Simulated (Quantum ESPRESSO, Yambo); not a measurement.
# PbSe (Clausthalite): G0W0 with Yambo, start to end, part 2 of 3

Aim: the G0W0 gap of PbSe (Clausthalite) on PBE, step by step.

Quantum ESPRESSO 7.5 and Yambo 5.3.0; PBE and many-body steps on it, plane waves. Known limits of the many-body steps: not at the basis limit; model gap, bands may invert with spin-orbit coupling; no spin-orbit coupling; coarse k mesh.

So far. Step 2 (Ground state): The gap is direct, at (0.000, 0.000, -0.500). Step 3 (Bands along the symmetry lines): The gap is 0.298 eV, as in the run before at this level.

## (4) Empty states on the mesh, 4×4×4 mesh, 391 bands

Level of this step: DFT, PBE, plane waves, norm-conserving pseudopotentials (Quantum ESPRESSO).

The sums over transitions need many empty states on a uniform mesh; this step solves for them.

File pw.in:

```
&control
  calculation = 'nscf'
  prefix = 'x'
  outdir = 'o'
  pseudo_dir = 'pseudo'
/
&system
  ibrav = 0
  nat = 2
  ntyp = 2
  ecutwfc = 104.0
  nbnd = 391
  force_symmorphic = .true.
/
&electrons
  conv_thr = 1e-9
  electron_maxstep = 80
  diago_full_acc = .true.
  diago_thr_init = 5e-6
/
ATOMIC_SPECIES
  Pb 207.2 Pb.upf
  Se 78.971 Se.upf
CELL_PARAMETERS angstrom
  -0.0000000000 3.0606500000 3.0606500000
  3.0606500000 -0.0000000000 3.0606500000
  3.0606500000 3.0606500000 -0.0000000000
ATOMIC_POSITIONS crystal
  Pb 0.0000000000 0.0000000000 0.0000000000
  Se 0.5000000000 0.5000000000 0.5000000000
K_POINTS automatic
  4 4 4 0 0 0
```

On the command line:

```sh
$ OMP_NUM_THREADS=1 mpirun -n 8 pw.x -nk 4 -in pw.in > pw.out
```

Output:

```text
[banner, memory and clock lines left out]
Program PWSCF v.7.5 starts

     Atomic positions and unit cell read from directory:
     o/x.save/

     Message from routine setup:
     using ibrav=0 with symmetry is DISCOURAGED, use correct ibrav instead

     bravais-lattice index     =            0
     lattice parameter (alat)  =       8.1795  a.u.
     unit-cell volume          =     386.9614 (a.u.)^3
     number of atoms/cell      =            2
     number of atomic types    =            2
     number of electrons       =        46.00
     number of Kohn-Sham states=          391
     kinetic-energy cutoff     =     104.0000  Ry
     charge density cutoff     =     416.0000  Ry
     Exchange-correlation= PBE
                           (   1   4   3   4   0   0   0)

     celldm(1)=   8.179515  celldm(2)=   0.000000  celldm(3)=   0.000000
     celldm(4)=   0.000000  celldm(5)=   0.000000  celldm(6)=   0.000000

     crystal axes: (cart. coord. in units of alat)
               a(1) = (  -0.000000   0.707107   0.707107 )
               a(2) = (   0.707107  -0.000000   0.707107 )
               a(3) = (   0.707107   0.707107  -0.000000 )

     reciprocal axes: (cart. coord. in units 2 pi/alat)
               b(1) = ( -0.707107  0.707107  0.707107 )
               b(2) = (  0.707107 -0.707107  0.707107 )
               b(3) = (  0.707107  0.707107 -0.707107 )
     Pseudo is Norm-conserving + core correction, Zval = 22.0
     Generated using ONCVPSP code by D. R. Hamann
     Using radial grid of 1692 points,  7 beta functions with:
     Pseudo is Norm-conserving + core correction, Zval = 24.0
     Generated using ONCVPSP code by D. R. Hamann
     Using radial grid of 1214 points,  6 beta functions with:
     Pb               22.00   207.20000     Pb( 1.00)
     Se               24.00    78.97100     Se( 1.00)

     48 Sym. Ops., with inversion, found

   Cartesian axes

     site n.     atom                  positions (alat units)
         1        Pb     tau(   1) = (   0.0000000   0.0000000   0.0000000  )
         2        Se     tau(   2) = (   0.7071068   0.7071068   0.7071068  )

     number of k points=     8
                       cart. coord. in units 2pi/alat
        k(    1) = (   0.0000000   0.0000000   0.0000000), wk =   0.0312500
        k(    2) = (   0.1767767   0.1767767  -0.1767767), wk =   0.2500000
        k(    3) = (  -0.3535534  -0.3535534   0.3535534), wk =   0.1250000
[...]
k(    7) = (  -0.7071068   0.0000000   0.0000000), wk =   0.0937500
        k(    8) = (  -0.7071068   0.3535534   0.0000000), wk =   0.1875000

     Dense  grid:    55369 G-vectors     FFT dimensions: (  54,  54,  54)

     The potential is recalculated from file :
     o/x.save/charge-density

     Starting wfcs are   26 randomized atomic wfcs +  365 random wfcs

     Band Structure Calculation

     End of band structure calculation

          k = 0.0000 0.0000 0.0000 (  6879 PWs)   bands (ev):

  -196.7043-136.1826-136.1826-136.1826-128.8480 -70.5359 -70.5359 -70.5359
   -36.3531 -36.3531 -36.3512 -36.3512 -36.3512  -5.9442  -5.9442  -5.9442
    -5.9404  -5.9404  -2.6984   4.5885   9.0191   9.0191   9.0191  15.6108
    15.6108  15.6108  17.4276  17.4276  17.4276  19.0868  19.2724  19.9170
[...]
[... 37 further rows ...]
[...]
202.9290 202.9290 202.9290 203.2104 203.2104 203.2104 204.4256

          k = 0.1768 0.1768-0.1768 (  6916 PWs)   bands (ev):

  -196.7043-136.1826-136.1826-136.1826-128.8480 -70.5359 -70.5359 -70.5359
[...]
[... 37 further rows ...]
[...]
199.9331 200.4147 201.0068 201.0068 201.4987 201.7457 201.7457

          k =-0.3536-0.3536 0.3536 (  6934 PWs)   bands (ev):

  -196.7043-136.1826-136.1826-136.1826-128.8480 -70.5360 -70.5359 -70.5359
[...]
55.8741  57.5016  57.5016  57.9164  58.9181  58.9181  59.3471  60.6538
     [... 37 further rows ...]
   193.4768 194.1694 194.1694 194.9391 194.9391 195.3010 195.8824 196.5619
   197.1395 198.4344 198.4345 199.5114 199.5114 200.3680 200.3680

          k = 0.3536 0.0000 0.0000 (  6971 PWs)   bands (ev):

     [... further k-points ...]

     highest occupied, lowest unoccupied level (ev):    10.8961   11.1937

     XML data file, pseudopotentials, collected wavefunctions
```

Elapsed: 56 s, on 8 MPI ranks of Arm Neoverse V2, shared host; peak memory 1.4 GiB; 7.5 min of CPU time.

Numbers from this step:

- gap: 0.2975 eV
- k of the valence top: 0, 0, -0.5
- k of the conduction bottom: 0, 0, -0.5
- least direct gap: 0.2975 eV
- k points computed: 8
- lowest point of the top converged band, above the valence top: 188.0831 eV

On this mesh the gap is 0.298 eV.

## (5) Conversion and set-up

This step: Yambo 5.3.0; conversion and set-up on PBE, plane waves, norm-conserving pseudopotentials.

The states are converted to the many-body program's format and the q mesh is built.

On the command line:

```sh
$ (cd o/x.save; p2y > p2y.log; mv SAVE ../..); yambo > setup.log
```

Output:

```text
 Yambo, version 5.3.0

 [02] CORE Variables Setup
 =========================

  [02.01] Unit cells
  ==================

  Cell kind             :  FCC
  Atoms in the cell     :  Pb  Se
  number of Pb atoms    :  1
  number of Se atoms    :  1

  List of atomic masses
  Mass of Pb    :  207.2000
  Mass of Se    :  78.97100

  List of atomic coordinates    : [cc]
  Pb1       :  0.000000  0.000000  0.000000  order 1
  Se1       :  5.783790  5.783790  5.783790  order 2

  Alat factors          :  5.783790  5.783790  5.783790 [a.u.]
  Direct lattice volume :  386.9614 [a.u.]
  Direct lattice vectors:  A[ 1 ]  A[ 2 ]  A[ 3 ]
   A[ 1 ]: -0.000000  1.000000  1.000000  [iru]
  -0.000000  5.783790  5.783790  [cc]
   A[ 2 ]:  1.000000 -0.000000  1.000000  [iru]
   5.783790 -0.000000  5.783790  [cc]
   A[ 3 ]:  1.000000  1.000000 -0.000000  [iru]
   5.783790  5.783790 -0.000000  [cc]

  Recip. lattice volume :  0.641021 [a.u.]
  Recip. lattice vectors:  B[ 1 ]  B[ 2 ]  B[ 3 ]
   B[ 1 ]: -0.500000  0.500000  0.500000  [iku]
  -0.543172  0.543172  0.543172  [cc]
   B[ 2 ]:  0.500000 -0.500000  0.500000  [iku]
   0.543172 -0.543172  0.543172  [cc]
   B[ 3 ]:  0.500000  0.500000 -0.500000  [iku]
   0.543172  0.543172 -0.543172  [cc]

  [02.02] Symmetries
  ==================

  Inversion symmetry    : yes
  Spatial inversion     : yes
  Inversion index       :  25
  K-space Time-reversal : no
  Magnetic symmetries   : no
  Group table correct   : yes
  Symmetries units      :  [cc]

   [S  1]:   1.0000      0.41101E-17  0.41101E-17  0.41101E-17   1.0000     -0.41101E-17 -0.41101E-17 -0.41101E-17   1.0000
   [S  2]:  -1.0000     -0.41101E-17  0.41101E-17 -0.41101E-17  -1.0000     -0.41101E-17  0.41101E-17  0.41101E-17   1.0000
   [S  3]:  -1.0000      0.41101E-17 -0.41101E-17 -0.41101E-17   1.0000      0.41101E-17  0.41101E-17 -0.41101E-17  -1.0000
[...]
[... 36 further rows ...]
   [S 47]:  0.41101E-17   1.0000     -0.41101E-17 -0.41101E-17  0.41101E-17  -1.0000       1.0000     -0.41101E-17  0.41101E-17
   [S 48]:  0.41101E-17  -1.0000      0.41101E-17 -0.41101E-17 -0.41101E-17   1.0000       1.0000      0.41101E-17 -0.41101E-17

  [02.03] Reciprocal space
  ========================

  nG shells         :   472
  nG charge         :   55369
  nG WFs            :   8054
  nC WFs            :   6971
  G-vecs. in first 47 shells:  [ Number ]
     1    9   15   27   51   59   65   89  113
    137   169   181   229   259   283   307   331   339
    387   411   459   531   537   561   609   645   701
[...]
1639  1687
  ...
  Shell energy in first 47 shells:  [ mHa ]
[...]
11211.4      11801.4      12244.0      12391.5      12981.6      13424.1      14161.7      14604.3      14751.8
    15341.9      15784.4      15931.9      16964.6      17112.1      17702.1      18144.7      18882.3      19324.8
[...]
BZ  K-points                                      :   64

  K/Q-points units:
  rlu = crystal or reduced units; cc = cartesian coordinates; iku = interal k-units

  K [1]          [rlu]:  0.000000  0.000000  0.000000
         WF components:   6879
  K [2]          [rlu]: -0.51579E-17 -0.51579E-17  0.25000
         WF components:   6916
  K [3]          [rlu]:  0.10316E-16  0.10316E-16 -0.50000
         WF components:   6934
  K [4]          [rlu]:  0.93036E-17  0.25000      0.25000
         WF components:   6971
  K [5]          [rlu]:  0.15474E-16  0.25000     -0.50000
         WF components:   6928
  [... 2 further k-points ...]
  K [8]          [rlu]:  0.250000 -0.500000 -0.250000
         WF components:   6892

  [02.05] Energies & Occupations
  ==============================

  [X] === General ===
  [X] Electronic Temperature                        :  0.000000  0.000000 [eV K]
  [X] Bosonic    Temperature                        :  0.000000  0.000000 [eV K]
  [X] Finite Temperature mode                       : no
  [X] El. density                                   :  0.80221E+24 [cm-3]
  [X] Fermi Level                                   :  10.89615 [eV]

  [X] === Gaps and Widths ===
  [X] Conduction Band Min                           :  0.297510 [eV]
  [X] Valence Band Max                              :  0.000000 [eV]
  [X] Filled Bands                                  :  23
  [X] Empty Bands                                   :    24   391
  [X] Direct Gap                                    :  0.297510 [eV]
  [X] Direct Gap localized at k                     :  3
  [X] Indirect Gap                                  :  0.297510 [eV]
  [X] Indirect Gap between kpts                     :  3  3
  [X] Last valence band width                       :  3.231584 [eV]
  [X] 1st conduction band width                     :  4.417137 [eV]

  E @ K [1]:  [eV]
  -207.6005 -147.0788 -147.0788 -147.0788 -139.7441  -81.4321  -81.4321  -81.4321
  -47.24929 -47.24929 -47.24736 -47.24736 -47.24736 -16.84039 -16.84039 -16.84039
  -16.83650 -16.83650 -13.59457  -6.30763  -1.87707  -1.87707  -1.87707   4.71465
[...]
occ @ K [1]
[...]
E @ K [2]:  [eV]
[...]
occ @ K [2]
[...]
E @ K [3]:  [eV]
[...]
occ @ K [3]
[...]
E @ K [4]:  [eV]
[...]
occ @ K [4]
[...]
E @ K [5]:  [eV]
[...]
occ @ K [5]
[...]
[... 2 further k-points ...]
  E @ K [8]:  [eV]
[...]
occ @ K [8]
[...]
0.000000  0.000000  0.000000  0.000000  0.000000  0.000000  0.000000  0.000000
   0.000000  0.000000  0.000000  0.000000  0.000000  0.000000  0.000000  0.000000

 [03] Transferred momenta grid and indexing
 ==========================================

 IBZ Q-points                                      :   8
 BZ  Q-points                                      :   64

 K/Q-points units:
 rlu = crystal or reduced units; cc = cartesian coordinates; iku = interal k-units

 Q [1]          [rlu]:  0.000000  0.000000  0.000000
 Q [2]          [rlu]: -0.51579E-17 -0.51579E-17  0.25000
 Q [3]          [rlu]:  0.10316E-16  0.10316E-16 -0.50000
[...]
Q [7]          [rlu]: -0.18607E-16 -0.50000     -0.50000
 Q [8]          [rlu]:  0.250000 -0.500000 -0.250000

  [03.01] X indexes
  =================

   [03.01.01] Sigma indexes
   ========================

 [06] Game Over & Game summary
```

(Continued in part 3 of 3.)

[Paths, hosts, dates, memory and timing lines, banners, echoed tables and standing remarks are left out of the program output.]

[Logs are printed without paths, hosts, clocks, repeated set-up lines and the standing remarks that a program may print on its own settings, such as how far it seeks lower states.]

[Runs of the session that timed out or met a known fault of the program may be left out.]

[Hosts, paths, dates, database ids (printed as entryN), source tags and the programs' standing remarks are cut or masked in the printed files.]
